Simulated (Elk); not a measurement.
# Cost against accuracy in the optics of BP, part 2 of 2

Settings are changed, step by step, from a base run on BP.

Elk 11.2.3 (patched build); DFT, PBE, all-electron APW+lo, Dirac cores, scalar-relativistic bands, independent-particle optical response without local fields.

So far. Step 10 (Scissors of 3 eV): ε∞ goes from 9.27 to 6.57 and the main peak goes from 5.79 to 8.79 eV, at about the same cost with the bands' step included (this step alone took 1.4 s, against 1.4 s).

## Step 11: RPA with local fields

Local fields let the induced charge screen the field inside the cell, which as a rule lowers ε, most along directions where the density is uneven.

This step: DFT, PBE, all-electron APW+lo, Dirac cores, scalar-relativistic bands, RPA, optical limit (Elk 11.2.3 (patched build)).

elk.in

```
tasks
  320

fxctype
  1

gmaxrf
  2.0

optcomp
  1 1

xctype
  20

nempty
  12

lorbcnd
  .true.

rgkmax
  7.0

swidth
  0.0055124

wplot
  400 100 0
  0.0 0.51449

sppath
  './'

avec
  0.000000000000 4.287788576776 4.287788576776
  4.287788576776 0.000000000000 4.287788576776
  4.287788576776 4.287788576776 0.000000000000

atoms
  2
  'P.in'
  1
  0.750000000000 0.750000000000 0.750000000000   0.000 0.000 0.000
  'B.in'
  1
  0.000000000000 0.000000000000 0.000000000000   0.000 0.000 0.000

ngridk
  13 13 13
```

On the command line:

```
$ OMP_NUM_THREADS=4 elk
```

It took 35 s on 4 threads of Arm Neoverse V2, shared host; peak memory 0.04 GiB.

Numbers from this step:

| Quantity | Value |
| --- | --- |
| electronic dielectric constant ε∞, mean over x, y and z (by symmetry where fewer were run) | 8.823 |
| main peak of Im epsilon, first axis | 5.803 eV |

The runs together. The Im ε by photon energy; read off at these points:

```
photon energy (eV)  base run  RPA with local fields
              0.00         0                      -
              0.50    0.0367                 0.0342
              1.00    0.0776                 0.0722
              1.50     0.129                  0.120
              2.00     0.201                  0.186
              2.50     0.320                  0.297
              3.00     0.597                  0.553
              3.50      1.93                   1.78
              4.00      4.99                   4.62
              4.50      7.41                   6.79
              5.00      10.4                   9.56
              5.50      23.0                   20.7
              5.77      31.9                   29.4
              5.81      31.9                   29.6
              6.00      23.7                   22.5
              6.50      23.2                   21.0
              6.65      25.4                   24.0
              7.00      14.3                   14.2
              7.50      8.47                   8.71
              8.00      5.72                   5.62
              8.50      5.39                   4.98
              9.00      6.62                   6.62
              9.50      4.65                   4.80
             10.00      3.10                   3.22
             10.50      1.91                   1.96
             11.00      2.03                   1.95
             11.50      2.12                   2.13
             12.00      2.02                   2.07
             12.50      1.59                   1.70
             13.00      1.10                   1.15
             13.50      1.26                   1.27
```

ε∞ goes from 9.27 to 8.82 and the main peak goes from 5.79 to 5.80 eV, at 2.9 times the base run's time with the bands' step included (this step alone took 35 s, against 1.4 s).

## Step 12: RPA with local fields with scissors of 0.5 eV

Edit elk.in of step 11 so:

```diff
@@ -31,2 +31,5 @@
 
+scissor
+  0.018375
+
 sppath
```

On the command line:

```
$ OMP_NUM_THREADS=4 elk
```

The job ended after 35 s (4 threads; peak memory 0.04 GiB).

Read-outs, printed or worked out from the files:

- electronic dielectric constant ε∞, mean over x, y and z (by symmetry where fewer were run): 8.243
- main peak of Im epsilon, first axis: 6.303 eV

The runs together. The Im ε by photon energy; read off at these points:

```
photon energy (eV)  base run  RPA with local fields with scissors of 0.5 eV
             0.000         0                                              -
             0.250    0.0181                                         0.0130
             0.500    0.0367                                         0.0262
             0.750    0.0563                                         0.0400
             1.000    0.0776                                         0.0548
             1.250     0.101                                         0.0709
             1.500     0.129                                         0.0888
             1.750     0.161                                          0.109
             2.000     0.201                                          0.133
             2.250     0.251                                          0.162
             2.500     0.320                                          0.198
             2.750     0.422                                          0.244
             3.000     0.597                                          0.307
             3.250      1.03                                          0.400
             3.500      1.93                                          0.561
             3.750      4.20                                          0.962
             4.000      4.99                                           1.79
             4.250      5.37                                           3.86
             4.500      7.41                                           4.63
             4.750      9.95                                           4.96
             5.000      10.4                                           6.80
             5.250      14.9                                           9.13
             5.500      23.0                                           9.57
             5.750      31.7                                           13.7
             6.000      23.7                                           20.7
             6.250      18.1                                           29.1
             6.300      18.4                                           29.6
             6.500      23.2                                           22.5
             6.650      25.4                                           16.8
             6.750      21.9                                           16.6
             7.000      14.3                                           21.0
             7.175      12.3                                           24.0
             7.250      11.7                                           21.9
             7.500      8.47                                           14.3
             7.750      5.92                                           11.6
             8.000      5.72                                           8.73
             8.250      5.07                                           6.02
             8.500      5.39                                           5.63
             8.750      6.34                                           4.90
             9.000      6.62                                           4.99
             9.250      5.02                                           5.90
             9.500      4.65                                           6.63
             9.750      3.89                                           5.08
            10.000      3.10                                           4.81
            10.250      2.35                                           4.06
            10.500      1.91                                           3.23
            10.750      1.66                                           2.49
            11.000      2.03                                           1.96
            11.250      2.22                                           1.63
            11.500      2.12                                           1.96
            11.750      2.02                                           2.21
            12.000      2.02                                           2.14
            12.250      2.04                                           2.05
            12.500      1.59                                           2.07
            12.750      1.16                                           2.10
            13.000      1.10                                           1.71
            13.250      1.12                                           1.26
            13.500      1.26                                           1.15
            13.750      1.10                                           1.14
```

ε∞ goes from 9.27 to 8.24 and the main peak goes from 5.79 to 6.30 eV, at 2.9 times the base run's time with the bands' step included (this step alone took 35 s, against 1.4 s). Kernel and scissors change together here, so their effects are mixed.

## Step 13: RPA with local fields with scissors of 1 eV

Edit elk.in of step 12 so:

```diff
@@ -32,3 +32,3 @@
 scissor
-  0.018375
+  0.036749
```

On the command line:

```
$ OMP_NUM_THREADS=4 elk
```

Wall time 36 s (4 threads); peak memory 0.04 GiB.

Numbers from this step:

| Property | Result |
| --- | --- |
| electronic dielectric constant ε∞, mean over x, y and z (by symmetry where fewer were run) | 7.748 |
| main peak of Im epsilon, first axis | 6.803 eV |

The runs together. Im ε against photon energy; read off at these points:

```
photon energy (eV)  base run  RPA with local fields with scissors of 1 eV
             0.000         0                                            -
             0.250    0.0181                                       0.0102
             0.500    0.0367                                       0.0206
             0.750    0.0563                                       0.0314
             1.000    0.0776                                       0.0428
             1.250     0.101                                       0.0550
             1.500     0.129                                       0.0683
             1.750     0.161                                       0.0832
             2.000     0.201                                        0.100
             2.250     0.251                                        0.120
             2.500     0.320                                        0.143
             2.750     0.422                                        0.171
             3.000     0.597                                        0.206
             3.250      1.03                                        0.251
             3.500      1.93                                        0.313
             3.750      4.20                                        0.406
             4.000      4.99                                        0.567
             4.250      5.37                                        0.970
             4.500      7.41                                         1.80
             4.750      9.95                                         3.87
             5.000      10.4                                         4.63
             5.250      14.9                                         4.97
             5.500      23.0                                         6.80
             5.750      31.7                                         9.14
             6.000      23.7                                         9.58
             6.250      18.1                                         13.7
             6.500      23.2                                         20.7
             6.650      25.4                                         26.2
             6.750      21.9                                         29.1
             6.790      19.8                                         29.6
             7.000      14.3                                         22.5
             7.250      11.7                                         16.6
             7.500      8.47                                         21.0
             7.665      6.29                                         24.1
             7.750      5.92                                         21.9
             8.000      5.72                                         14.3
             8.250      5.07                                         11.6
             8.500      5.39                                         8.75
             8.750      6.34                                         6.03
             9.000      6.62                                         5.64
             9.250      5.02                                         4.91
             9.500      4.65                                         4.99
             9.750      3.89                                         5.92
            10.000      3.10                                         6.65
            10.250      2.35                                         5.09
            10.500      1.91                                         4.83
            10.750      1.66                                         4.07
            11.000      2.03                                         3.24
            11.250      2.22                                         2.50
            11.500      2.12                                         1.97
            11.750      2.02                                         1.64
            12.000      2.02                                         1.96
            12.250      2.04                                         2.22
            12.500      1.59                                         2.14
            12.750      1.16                                         2.06
            13.000      1.10                                         2.08
            13.250      1.12                                         2.11
            13.500      1.26                                         1.71
            13.750      1.10                                         1.27
```

ε∞ goes from 9.27 to 7.75 and the main peak goes from 5.79 to 6.80 eV, at 2.9 times the base run's time with the bands' step included (this step alone took 36 s, against 1.4 s). Kernel and scissors change together here, so their effects are mixed.

## Step 14: The ladder

Times include the step that made the bands; memory is that of the last step alone.

Times are for 4 threads of Arm Neoverse V2, shared host. The series side by side:

```
no.                                            run  electronic dielectric constant ε∞, mean over x, y and z (by symmetry where fewer were run)  main peak of Im epsilon, first axis (eV)  time  memory (GiB)
  1                          independent particles                                                                                       9.265                                     5.786  18 s          0.04
  2                            scissors of 0.25 eV                                                                                       8.938                                     6.036  18 s          0.04
  3                             scissors of 0.5 eV                                                                                       8.638                                     6.286  18 s          0.04
  4                            scissors of 0.75 eV                                                                                       8.361                                     6.536  18 s          0.04
  5                               scissors of 1 eV                                                                                       8.104                                     6.786  18 s          0.04
  6                             scissors of 1.5 eV                                                                                       7.642                                     7.286  18 s          0.04
  7                               scissors of 2 eV                                                                                       7.239                                     7.786  18 s          0.04
  8                               scissors of 3 eV                                                                                       6.569                                     8.786  18 s          0.04
  9                          RPA with local fields                                                                                       8.823                                     5.803  52 s          0.04
 10  RPA with local fields with scissors of 0.5 eV                                                                                       8.243                                     6.303  52 s          0.04
 11    RPA with local fields with scissors of 1 eV                                                                                       7.748                                     6.803  53 s          0.04
```

## Step 15: What came out

```yaml
electronic_dielectric_constant_eps_infinity_mean_over_x_y_and_z_by_symmetry_where_fewer_were_run_independent_particles: 9.27
main_peak_of_im_epsilon_first_axis: 5.79 eV
```

**Reading.** ε∞ moves most in “scissors of 3 eV” (-29 %), “scissors of 2 eV” (-22 %) and “scissors of 1.5 eV” (-18 %). On the mesh the gap is 1.27 eV and the least direct gap 3.41 eV, so on this mesh the band edges lie at different points. Across the runs of step 14 the electronic dielectric constant ε∞, mean over x, y and z (by symmetry where fewer were run) runs from 6.57 (scissors of 3 eV) to 9.27 (independent particles), while the wall time spans a factor of 2.9. In the base spectrum excitons and phonon-assisted transitions are missing, and so are local fields; PBE gaps are as a rule too small, which pulls the onset down and ε∞ up. The sum runs over mesh points, so small or evenly spaced maxima can still be ripples of the mesh.

[Machine, clock and banner lines and Python warnings are left out of the logs.]

[Logs are printed without paths, hosts, clocks, repeated set-up lines and the standing remarks that a program may print on its own settings, such as how far it seeks lower states.]

[Hosts, paths, dates, database ids (printed as entryN), source tags and the programs' standing remarks are cut or masked in the printed files.]
